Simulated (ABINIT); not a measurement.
## Quasiparticle gap of TlBr (Fm-3m) in ABINIT

How does a plane-wave GW calculation on TlBr (Fm-3m) run from the first input to the gap?

Main program and level: ABINIT 10.8.3; LDA and many-body steps on it, plane waves.

### 1. Set-up

It takes space group Fm-3m (No. 225, cubic). The conventional cell has a = 6.684 Å, b = 6.684 Å, c = 6.684 Å, α = 90.00°, β = 90.00°, γ = 90.00°. Nearest to Tl lie 6 Br at 3.34 Å. Nearest to Br lie 6 Tl at 3.34 Å. Farther neighbours and most contacts between anions are not listed.

The cell and positions are those that the Materials Project relaxed with its own functionals (PBE, PBE+U or r2SCAN), kept fixed. This is not the form that TlBr usually takes at ambient conditions. Spin-orbit coupling is left out unless a step names it.

### 2. Ground state

This step: ABINIT 10.8.3; DFT, LDA, plane waves, norm-conserving pseudopotentials.

The ground-state density comes first.

Contents of run.abi:

```
acell 3*1.0 Angstrom
rprim 
  -0.000000000000 3.342041763500 3.342041763500
  3.342041763500 -0.000000000000 3.342041763500
  3.342041763500 3.342041763500 -0.000000000000
ntypat 2
znucl 81 35
natom 2
typat 1 2
xred 
  0.000000000000 0.000000000000 0.000000000000
  0.500000000000 0.500000000000 0.500000000000
pp_dirpath "pseudos"
pseudos "Tl.upf, Br.upf"
ecut 34
ngkpt 6 6 6
nshiftk 1
shiftk 0 0 0
kptopt 1
chksymbreak 0
nband 24
occopt 1
tolvrs 1e-10
nstep 60
prtwf 0
optforces 0
optstress 0
indata_prefix "in"
outdata_prefix "out"
tmpdata_prefix "tmp"
```

Command:

```
$ OMP_NUM_THREADS=1 mpirun -n 4 abinit run.abi > log
```

Numbers of over 12 decimals in the logs are rounded to 6 here.

Log:

```text
.Version 10.8.3 of ABINIT. v10.8.2 released Aug 2026.

 Symmetries : space group Fm -3 m (#225); Bravais cF (face-center cubic)
================================================================================
 Values of the parameters that define the memory need of the present run
     intxc =       0    ionmov =       0      iscf =       7    lmnmax =       6
     lnmax =       6     mgfft =      48  mpssoang =       3    mqgrid =    3001
     natom =       2  nloc_mem =       1    nspden =       1   nspinor =       1
    nsppol =       1      nsym =      48    n1xccc =    2501    ntypat =       2
    occopt =       1   xclevel =       1
-    mband =          24        mffmem =           1         mkmem =           4
       mpw =        4801          nfft =      110592          nkpt =          16
================================================================================
  Rough estimation (10% accuracy) of disk space for files :
================================================================================

--------------------------------------------------------------------------------
------------- Echo of variables that govern the present computation ------------
--------------------------------------------------------------------------------
 -outvars: echo values of preprocessed input variables --------
            acell      1.8897261259E+00  1.8897261259E+00  1.8897261259E+00 Bohr

      chksymbreak           0
             ecut      3.40000000E+01 Hartree
-          fftalg         312

              ixc       -1012
              kpt      0.00000000E+00  0.00000000E+00  0.00000000E+00
                       1.66666667E-01  0.00000000E+00  0.00000000E+00
                       3.33333333E-01  0.00000000E+00  0.00000000E+00
                       5.00000000E-01  0.00000000E+00  0.00000000E+00
                       1.66666667E-01  1.66666667E-01  0.00000000E+00
                       3.33333333E-01  1.66666667E-01  0.00000000E+00
                       5.00000000E-01  1.66666667E-01  0.00000000E+00
                      -3.33333333E-01  1.66666667E-01  0.00000000E+00
                      -1.66666667E-01  1.66666667E-01  0.00000000E+00
   [... 5 further rows ...]
                      -3.33333333E-01  3.33333333E-01  1.66666667E-01
                      -3.33333333E-01  5.00000000E-01  1.66666667E-01
         kptrlatt        6    0    0      0    6    0      0    0    6
          kptrlen      5.35891648E+01
P           mkmem           4
            natom           2
            nband          24
            ngfft          48      48      48
             nkpt          16
            nstep          60
             nsym          48
           ntypat           2
              occ      2.000000  2.000000  2.000000  2.000000  2.000000  2.000000
                       2.000000  2.000000  2.000000  2.000000  2.000000  2.000000
                       2.000000  2.000000  2.000000  2.000000  2.000000  2.000000
                       2.000000  0.000000  0.000000  0.000000  0.000000  0.000000
        optforces           0
        optstress           0
            prtwf           0
            rprim     -0.0000000000E+00  3.3420417635E+00  3.3420417635E+00
[...]
spgroup         225

           tolvrs      1.00000000E-10

             xred      0.0000000000E+00  0.0000000000E+00  0.0000000000E+00
[...]
znucl       81.00000   35.00000

================================================================================

 chkinp: Checking input parameters for consistency.

================================================================================
== DATASET  1 ==================================================================
-   mpi_nproc: 4, omp_nthreads: 1 (-1 if OMP is not activated)

--- !DatasetInfo
iteration_state: {dtset: 1, }
dimensions: {natom: 2, nkpt: 16, mband: 24, nsppol: 1, nspinor: 1, nspden: 1, mpw: 4801, }
cutoff_energies: {ecut:  34.0, pawecutdg:  -1.0, }
electrons: {nelect:   3.80000000E+01, charge:   0.00000000E+00, occopt:   1.00000000E+00, tsmear:   1.00000000E-02, }

 Real(R)+Recip(G) space primitive vectors, cartesian coordinates (Bohr,Bohr^-1):
 R(1)=  0.0000000  6.3155436  6.3155436  G(1)= -0.0791697  0.0791697  0.0791697
 R(2)=  6.3155436  0.0000000  6.3155436  G(2)=  0.0791697 -0.0791697  0.0791697
 R(3)=  6.3155436  6.3155436  0.0000000  G(3)=  0.0791697  0.0791697 -0.0791697
 Unit cell volume ucvol=  5.0380470E+02 bohr^3
 Angles (23,13,12)=  6.00000000E+01  6.00000000E+01  6.00000000E+01 degrees

 getcut: wavevector=  0.0000  0.0000  0.0000  ngfft=  48  48  48
         ecut(hartree)=     34.000   => boxcut(ratio)=   2.04744

--- Pseudopotential description ------------------------------------------------
- Tl Generated using ONCVPSP code by D. R. Hamann
- 81.00000  21.00000  180309                  znucl, zion, pspdat
12 -1012 2 -1 1936                            pspcod,pspxc,lmax,lloc,mmax
     nproj     2     2     2
  pspatm : epsatm=   25.97486215
         --- l  ekb(1:nproj) -->
[...]
pspatm: atomic psp has been read  and splines computed

- Br Generated using ONCVPSP code by D. R. Hamann
- 35.00000  17.00000  201210                  znucl, zion, pspdat
12 -1012 2 -1 1084                            pspcod,pspxc,lmax,lloc,mmax
     nproj     2     2     2
  pspatm : epsatm=   31.36108882
         --- l  ekb(1:nproj) -->
[...]
2   -8.884197   -4.038763
 pspatm: atomic psp has been read  and splines computed

   2.17876614E+03                                ecore*ucvol(ha*bohr**3)
--------------------------------------------------------------------------------

_setup2: Arith. and geom. avg. npw (full set) are    4770.644    4770.625

================================================================================

--- !BeginCycle
iteration_state: {dtset: 1, }
solver: {iscf: 7, nstep: 60, nline: 4, wfoptalg: 0, }
tolerances: {tolvrs: 1.00E-10, }

     iter   Etot(hartree)      deltaE(h)  residm     vres2
 ETOT  1  -331.28517723849    -3.313E+02 4.678E-01 1.123E+02
 ETOT  2  -331.57438069240    -2.892E-01 1.100E-02 2.094E+01
 ETOT  3  -331.57872490521    -4.344E-03 3.818E-03 1.800E-01
 ETOT  4  -331.57874086954    -1.596E-05 3.079E-03 1.072E-01
 ETOT  5  -331.57875046216    -9.593E-06 1.392E-03 4.563E-03
 ETOT  6  -331.57875145048    -9.883E-07 5.597E-03 7.953E-04
 ETOT  7  -331.57875160326    -1.528E-07 2.950E-03 9.497E-06
 ETOT  8  -331.57875160419    -9.376E-10 2.348E-03 1.555E-07
 ETOT  9  -331.57875160423    -3.337E-11 1.165E-04 9.401E-09
 ETOT 10  -331.57875160423     1.819E-12 3.652E-05 2.270E-12

 At SCF step   10       vres2   =  2.27E-12 < tolvrs=  1.00E-10 =>converged.

--- !ResultsGS
iteration_state: {dtset: 1, }
comment   : Summary of ground state results
lattice_vectors:
- [ -0.0000000,   6.3155436,   6.3155436, ]
- [  6.3155436,  -0.0000000,   6.3155436, ]
- [  6.3155436,   6.3155436,  -0.0000000, ]
lattice_lengths: [   8.93153,    8.93153,    8.93153, ]
lattice_angles: [ 60.000,  60.000,  60.000, ] # degrees, (23, 13, 12)
lattice_volume:   5.0380470E+02
convergence: {deltae:  1.819E-12, res2:  2.270E-12, residm:  3.652E-05, diffor:  0.000E+00, }
etotal    :  -3.31578752E+02
entropy   :   0.00000000E+00
fermie    :   8.11482484E-02
cartesian_stress_tensor: null
pressure_GPa: null
xred      :
- [  0.0000E+00,   0.0000E+00,   0.0000E+00, Tl]
- [  5.0000E-01,   5.0000E-01,   5.0000E-01, Br]
cartesian_forces: null
force_length_stats: {min: null, max: null, mean: null, }

 Integrated electronic density in atomic spheres:
 ------------------------------------------------
 Atom  Sphere_radius  Integrated_density
    1        2.00000         17.33451244
    2        2.00000         14.19438186
================================================================================

 ----iterations are completed or convergence reached----

 Mean square residual over all n,k,spin=   26.321E-08; max=  36.518E-06
 reduced coordinates (array xred) for    2 atoms
       0.000000000000      0.000000000000      0.000000000000
       0.500000000000      0.500000000000      0.500000000000
 rms dE/dt=  0.0000E+00; max dE/dt=  0.0000E+00; dE/dt below (all hartree)
    1       0.000000000000      0.000000000000      0.000000000000
    2       0.000000000000      0.000000000000      0.000000000000

 cartesian coordinates (angstrom) at end:
    1      0.000000     0.000000     0.000000
    2      3.342042     3.342042     3.342042
 length scales=  1.889726125908  1.889726125908  1.889726125908 bohr
              =  1.000000000000  1.000000000000  1.000000000000 angstroms
 prteigrs : about to open file out_EIG
 Fermi (or HOMO) energy (hartree) =   0.08115   Average Vxc (hartree)=  -0.33046
 Eigenvalues (hartree) for nkpt=  16  k points:
 kpt#   1, nband= 24, wtk=  0.00463, kpt=  0.0000  0.0000  0.0000 (reduced coord)
  -4.53274   -2.51041   -2.51041   -2.51041   -2.11859   -2.11859   -2.11858   -2.11858
  -2.11858   -0.42612   -0.28334   -0.28334   -0.28334   -0.28323   -0.28323   -0.07755
   0.02353    0.02353    0.02353    0.30329    0.30329    0.30329    0.37559    0.37559
 prteigrs : prtvol=0 or 1, do not print more k-points.

--- !EnergyTerms
iteration_state     : {dtset: 1, }
comment             : Components of total free energy in Hartree
kinetic             :  1.32338347227852E+02
hartree             :  1.01799095260339E+02
xc                  : -6.14487632043370E+01
Ewald energy        : -1.63288341934700E+02
psp_core            :  4.32462446538925E+00
local_psp           : -3.04742216222121E+02
non_local_psp       : -4.05614971966469E+01
total_energy        : -3.31578751604225E+02
total_energy_eV     : -9.02271748086276E+03
band_energy         : -4.90332269225620E+01

== END DATASET(S) ==============================================================
================================================================================

 -outvars: echo values of variables after computation  --------
           etotal     -3.3157875160E+02
            nband          24
             nkpt          16
          spgroup         225
 [... the other variables as echoed above ...]

 Calculation completed.
```

Run time: 44 s. Hardware: 4 MPI ranks of Intel Xeon Platinum 8259CL at 2.50GHz (Skylake/Cascade Lake), shared host; peak memory 0.39 GiB.

Numbers from this step:

```
total energy               : -9022.7175 eV
gap                        : 1.958 eV
k of the valence top       : 0.5, 0, 0
k of the conduction bottom : 0.5, 0, 0
least direct gap           : 1.958 eV
```

The gap is direct, at (0.500, 0.000, 0.000).

(Continued in part 2 of 3.)

[Paths, hosts, dates, memory and timing lines, banners, echoed tables and standing remarks are left out of the program output.]

[Logs are printed without paths, hosts, clocks, repeated set-up lines and the standing remarks that a program may print on its own settings, such as how far it seeks lower states.]

[Runs of the session that timed out or met a known fault of the program may be left out.]

[Hosts, paths, dates, database ids (printed as entryN), source tags and the programs' standing remarks are cut or masked in the printed files.]

[G0W0 gaps are taken among the corrected bands and points alone; a level outside them can change the order at an edge.]

[Where the unnamed code stands beside ABINIT at settings called matched, ABINIT's density can come from a denser mesh and the files from another edition; pairs whose starting gaps differed by over 0.03 eV were left out, so agreement reads better than it is.]
